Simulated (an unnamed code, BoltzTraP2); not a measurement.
# Band extrema and thermoelectric coefficients of BaO2, part 4 of 4

Aim: where do the bands of BaO2 have their extrema, how heavy are electrons and holes, and what Seebeck coefficient follows?

unnamed code; DFT LDA, scalar-relativistic, plane waves, PAW.

So far, gap on the ground-state mesh (eV): step 2 (a first look on a coarse mesh) 2.30; step 3 (rough relaxation) 1.66; step 4 (relaxation) 1.69; step 5 (tighter thresholds) 1.68; step 7 (curvature at the band edges) 1.68.

**9. BoltzTraP2**

BoltzTraP2 reads the same dense bands, as an independent check.

This step: DFT LDA, scalar-relativistic, plane waves, PAW; rigid bands, constant relaxation time (BoltzTraP2 26.3.1).

Started as:

```bash
$ btp2 -vv -n 2 interpolate -m 3 -e -0.1 -E 0.1 boltztrap.boltztrap
$ btp2 -vv -n 2 integrate interpolation.bt2 200:900:200
```

Numbers of over 12 decimals in the logs are rounded to 6 here.

The program printed:

```text
[... loader messages cut ...]
INFO    │ successfully loaded a VASP calculation
INFO    │ Fermi energy: 0.388865
INFO    │ Number of independent second-order linear response tensors: 3
INFO    │ Nvalence (before BANDANA) = 22.0
INFO    │ BANDANA output
INFO    │ 9 0.281318 0.339950 True
INFO    │ 10 0.294252 0.357971 True
INFO    │ 11 0.419759 0.520421 True
INFO    │ 12 0.477757 0.608286 True
INFO    │ Nvalence (after BANDANA chops off low and high lying bands) = 4.0
INFO    │ there are 301 irreducible k points in the input
INFO    │ 903 irreducible k points have been requested
INFO    │ 8 unique rotations
INFO    │ 7224 total k points in the sphere
INFO    │ 1049 irreducible k points have been generated
INFO    │ the interpolation took 1.1 s
INFO    │ about to save the results to <dir>
INFO    │ saving the results took 0.0268 s
INFO    │ successfully loaded a BT2 calculation
INFO    │ Fermi energy: 0.388865
INFO    │ sucessfully loaded interpolation.bt2
INFO    │ rebuilding the bands took 0.126 s
INFO    │ computing the DOS took 0.0369 s
INFO    │ smoothing the DOS took 0.000993 s
INFO    │ Temperatures: [200. 400. 600. 800.]
INFO    │ Fermi level from DFT: 0.388865
INFO    │ Refined Fermi level: 0.388849
INFO    │ Intrinsic chemical potential for each T: [0.38884862 0.38884862 0.38884862 0.38884862]
INFO    │ Chemical potentials: [0.3049446  0.30526122 0.30557784 0.30589446 0.30621108 0.3065277
INFO    │  ...
INFO    │ computing the FD moments took 0.48 s
INFO    │ trace output file: interpolation.trace
INFO    │ conductivity/seebeck output file: interpolation.condtens
INFO    │ Hall coefficient output file: interpolation.halltens
INFO    │ JSON output file: interpolation.btj
```

Run time: 6.4 s. Hardware: 2 threads of Arm Neoverse V1, shared host; peak memory 0.37 GiB.

Resolved: 1.6 or more steps of the interpolation mesh to the thermal or Fermi wavevector, and some 400 points in the thermal shell; interpolated between the rows of .condtens and .halltens to the stated doping. Transport, by row, the first 40 of 48 rows:

| T (K) | doping (cm^-3, + holes) | mu - E_VBM (eV) | S x (uV/K) | S y (uV/K) | S z (uV/K) | sigma/tau x (1/(Ω m s)) | sigma/tau y (1/(Ω m s)) | sigma/tau z (1/(Ω m s)) | kappa_e/tau x (W/(m K s)) | kappa_e/tau y (W/(m K s)) | kappa_e/tau z (W/(m K s)) | R_H xyz, B along z (cm³/C) | resolved by the mesh |
| --- | --- | --- | --- | --- | --- | --- | --- | --- | --- | --- | --- | --- | --- |
| 200 | -1.00e21 | 2.114 | -33 | -12.1 | -58.4 | 4.38e19 | 8.23e18 | 4.85e19 | 2.14e14 | 5.09e13 | 3.61e14 | -0.00766 | no |
| 200 | -3.00e20 | 1.933 | -52 | -21 | -37.6 | 1.45e19 | 4.94e18 | 2.87e19 | 6.79e13 | 2.60e13 | 1.20e14 | -0.0219 | no |
| 200 | -1.00e20 | 1.802 | -41.7 | -53 | -12.8 | 4.89e18 | 2.51e18 | 6.86e18 | 2.06e13 | 8.10e12 | 3.30e13 | -0.0593 | no |
| 200 | -3.00e19 | 1.735 | -135.9 | -117.8 | -129.4 | 1.25e18 | 8.11e17 | 3.20e18 | 6.81e12 | 2.78e12 | 6.79e12 | -0.192 | no |
| 200 | -1.00e19 | 1.698 | -155.8 | -181.8 | -282.8 | 5.02e17 | 2.51e17 | 6.46e17 | 2.31e12 | 1.18e12 | 1.17e12 | -0.64 | no |
| 200 | -1.00e18 | 1.649 | -360.7 | -361.9 | -520.1 | 5.27e16 | 2.70e16 | 4.27e16 | 1.62e11 | 1.04e11 | 7.47e10 | -6.03 | no |
| 200 | 1.00e18 | 0.0594 | 519.7 | 523.8 | 517.2 | 4.31e16 | 2.69e16 | 2.88e15 | 1.06e11 | 1.42e11 | 1.38e10 | 6.35 | no |
| 200 | 1.00e19 | 0.0179 | 316.3 | 336.8 | 323.3 | 4.45e17 | 2.64e17 | 2.87e16 | 1.14e12 | 1.34e12 | 1.41e11 | 0.647 | no |
| 200 | 3.00e19 | -0.0047 | 214.4 | 258.1 | 238.6 | 1.37e18 | 7.92e17 | 8.49e16 | 3.92e12 | 3.64e12 | 4.29e11 | 0.216 | no |
| 200 | 1.00e20 | -0.0359 | 113.3 | 164.4 | 162.6 | 3.97e18 | 2.85e18 | 2.74e17 | 1.64e13 | 1.21e13 | 1.46e12 | 0.06 | no |
| 200 | 3.00e20 | -0.0774 | 104.7 | 115.9 | 124.2 | 8.32e18 | 7.93e18 | 7.92e17 | 4.41e13 | 4.44e13 | 5.24e12 | 0.0209 | no |
| 200 | 1.00e21 | -0.1384 | 24.7 | 65.3 | 121.3 | 2.15e19 | 2.61e19 | 3.27e18 | 9.22e13 | 1.31e14 | 1.85e13 | 0.00587 | no |
| 400 | -1.00e21 | 2.11 | -50.7 | -27.2 | -66.7 | 4.42e19 | 9.11e18 | 6.58e19 | 4.08e14 | 9.12e13 | 7.87e14 | -0.00664 | no |
| 400 | -3.00e20 | 1.921 | -82.3 | -44.7 | -83.5 | 1.40e19 | 4.87e18 | 2.54e19 | 1.36e14 | 4.45e13 | 2.12e14 | -0.0208 | no |
| 400 | -1.00e20 | 1.796 | -107.4 | -89.1 | -99.2 | 4.68e18 | 2.19e18 | 7.10e18 | 4.24e13 | 1.68e13 | 8.30e13 | -0.0635 | no |
| 400 | -3.00e19 | 1.716 | -192.9 | -176.6 | -178.3 | 1.39e18 | 7.25e17 | 2.56e18 | 1.15e13 | 4.97e12 | 1.72e13 | -0.208 | no |
| 400 | -1.00e19 | 1.666 | -273.1 | -264 | -283.9 | 4.71e17 | 2.47e17 | 8.09e17 | 3.96e12 | 1.68e12 | 4.60e12 | -0.622 | no |
| 400 | -1.00e18 | 1.581 | -464.3 | -457.7 | -490.6 | 4.79e16 | 2.50e16 | 7.60e16 | 3.93e11 | 1.69e11 | 4.05e11 | -6.21 | no |
| 400 | 1.00e18 | 0.1633 | 612.9 | 666.6 | 710.8 | 3.18e16 | 2.66e16 | 3.09e15 | 2.28e11 | 2.61e11 | 4.75e10 | 6.22 | no |
| 400 | 1.00e19 | 0.0832 | 415.4 | 469.6 | 514.8 | 3.16e17 | 2.66e17 | 3.10e16 | 2.29e12 | 2.61e12 | 4.79e11 | 0.622 | no |
| 400 | 3.00e19 | 0.0437 | 322.9 | 377.5 | 424.5 | 9.30e17 | 7.99e17 | 9.32e16 | 6.89e12 | 7.79e12 | 1.44e12 | 0.207 | no |
| 400 | 1.00e20 | -0.0029 | 228.3 | 281.6 | 334 | 2.90e18 | 2.66e18 | 3.15e17 | 2.26e13 | 2.57e13 | 4.75e12 | 0.0616 | yes |
| 400 | 3.00e20 | -0.0528 | 158.7 | 205.4 | 266.7 | 7.46e18 | 7.86e18 | 9.97e17 | 6.05e13 | 7.48e13 | 1.38e13 | 0.0203 | no |
| 400 | 1.00e21 | -0.1218 | 96.2 | 138.2 | 201.6 | 1.84e19 | 2.48e19 | 3.99e18 | 1.62e14 | 2.20e14 | 4.37e13 | 0.00601 | no |
| 600 | -1.00e21 | 2.105 | -65.4 | -39.5 | -77.1 | 4.40e19 | 9.15e18 | 7.27e19 | 6.00e14 | 1.28e14 | 1.07e15 | -0.00634 | no |
| 600 | -3.00e20 | 1.907 | -110.9 | -69.5 | -113.2 | 1.38e19 | 4.58e18 | 2.40e19 | 1.98e14 | 5.83e13 | 3.15e14 | -0.0208 | no |
| 600 | -1.00e20 | 1.781 | -159.9 | -127.1 | -161.5 | 4.64e18 | 2.00e18 | 7.50e18 | 6.60e13 | 2.18e13 | 1.19e14 | -0.0632 | no |
| 600 | -3.00e19 | 1.687 | -245.9 | -218.7 | -239.8 | 1.40e18 | 6.61e17 | 2.38e18 | 1.85e13 | 6.46e12 | 3.21e13 | -0.209 | no |
| 600 | -1.00e19 | 1.621 | -334 | -309.6 | -332.8 | 4.68e17 | 2.26e17 | 7.91e17 | 6.09e12 | 2.15e12 | 9.85e12 | -0.627 | no |
| 600 | -1.00e18 | 1.497 | -529 | -506.1 | -531.7 | 4.69e16 | 2.29e16 | 7.83e16 | 6.06e11 | 2.15e11 | 9.39e11 | -6.26 | no |
| 600 | 1.00e18 | 0.291 | 693 | 746.3 | 826.5 | 2.30e16 | 2.50e16 | 3.94e15 | 2.61e11 | 3.19e11 | 7.60e10 | 6.23 | yes |
| 600 | 1.00e19 | 0.1715 | 495.3 | 548.4 | 629.1 | 2.29e17 | 2.50e17 | 3.95e16 | 2.62e12 | 3.19e12 | 7.68e11 | 0.623 | yes |
| 600 | 3.00e19 | 0.1139 | 402.1 | 454.8 | 535.6 | 6.80e17 | 7.48e17 | 1.19e17 | 7.80e12 | 9.52e12 | 2.30e12 | 0.207 | yes |
| 600 | 1.00e20 | 0.0488 | 303.3 | 354.4 | 435.3 | 2.18e18 | 2.48e18 | 4.03e17 | 2.55e13 | 3.13e13 | 7.60e12 | 0.062 | yes |
| 600 | 3.00e20 | -0.0153 | 221.3 | 267.8 | 348.2 | 6.00e18 | 7.34e18 | 1.26e18 | 7.21e13 | 9.03e13 | 2.23e13 | 0.0205 | yes |
| 600 | 1.00e21 | -0.0975 | 148 | 182.8 | 257.3 | 1.63e19 | 2.34e19 | 4.73e18 | 2.08e14 | 2.72e14 | 7.37e13 | 0.00599 | yes |
| 800 | -1.00e21 | 2.099 | -82.5 | -51.4 | -89.1 | 4.38e19 | 9.04e18 | 7.48e19 | 7.81e14 | 1.61e14 | 1.34e15 | -0.00621 | no |
| 800 | -3.00e20 | 1.889 | -139.5 | -93.4 | -141.8 | 1.37e19 | 4.28e18 | 2.33e19 | 2.53e14 | 6.81e13 | 4.21e14 | -0.0208 | no |
| 800 | -1.00e20 | 1.757 | -202.6 | -159.5 | -205.2 | 4.61e18 | 1.81e18 | 7.64e18 | 8.67e13 | 2.51e13 | 1.50e14 | -0.0631 | no |
| 800 | -3.00e19 | 1.649 | -292.3 | -253.3 | -291.6 | 1.39e18 | 5.93e17 | 2.33e18 | 2.54e13 | 7.57e12 | 4.42e13 | -0.21 | no |

Where its mesh resolves the carriers it lies within 1 µV/K of the own sums, in the mean over directions.

**10. Summary of results**

```yaml
gap: 1.681 eV, indirect
valence_band_maximum: T
conduction_band_minimum: Γ
electron_masses_m: 0.36, 0.588, 1.03
hole_masses_along_100_from_the_top_branch_down_m: 0.4
hole_masses_along_001_from_the_top_branch_down_m: 6.01
seebeck_coefficient_at_300_k_n_type_1e19_cm_minus3_x_y_z: -239, -232, -239 µV/K
seebeck_coefficient_at_300_k_p_type_1e19_cm_minus3_x_y_z: 368, 408, 422 µV/K
```

In words: BaO2 has an indirect gap of 1.68 eV at this level, from T to Γ, with conductivity masses of 0.55 mₑ (from the curvature) for electrons and 1.2 mₑ (thermal average) for holes. The conduction valley is anisotropic: its heaviest mass is 2.9 times its lightest. At 1e20 cm⁻³ and 300 K the power factor over τ is larger for holes, by a factor of 2.7; equal relaxation times are assumed, which favours heavy bands. BoltzTraP2 and the finer own interpolation differ by 0 µV/K in the median over 6 shared points, 1 at most. Between 1e17 and 1e18 cm⁻³ the Seebeck coefficient of holes falls by 198 µV/K, the (k/e) ln 10 = 198 µV/K a decade of a non-degenerate gas. Semilocal functionals usually give gaps that are too small, and light masses that are too light along with them. Spin–orbit coupling is left out, which can shift and split bands of the heavier elements. Heavy hole masses rest on level differences of a few meV, which the changing plane-wave count disturbs at this cutoff; they can be off by a quarter.

[Launcher and loader lines and one remark on files are left out of these logs.]

[Logs are printed without paths, hosts, clocks, repeated set-up lines and the standing remarks that a program may print on its own settings, such as how far it seeks lower states.]

[Hosts, paths, dates, database ids (printed as entryN), source tags and the programs' standing remarks are cut or masked in the printed files.]
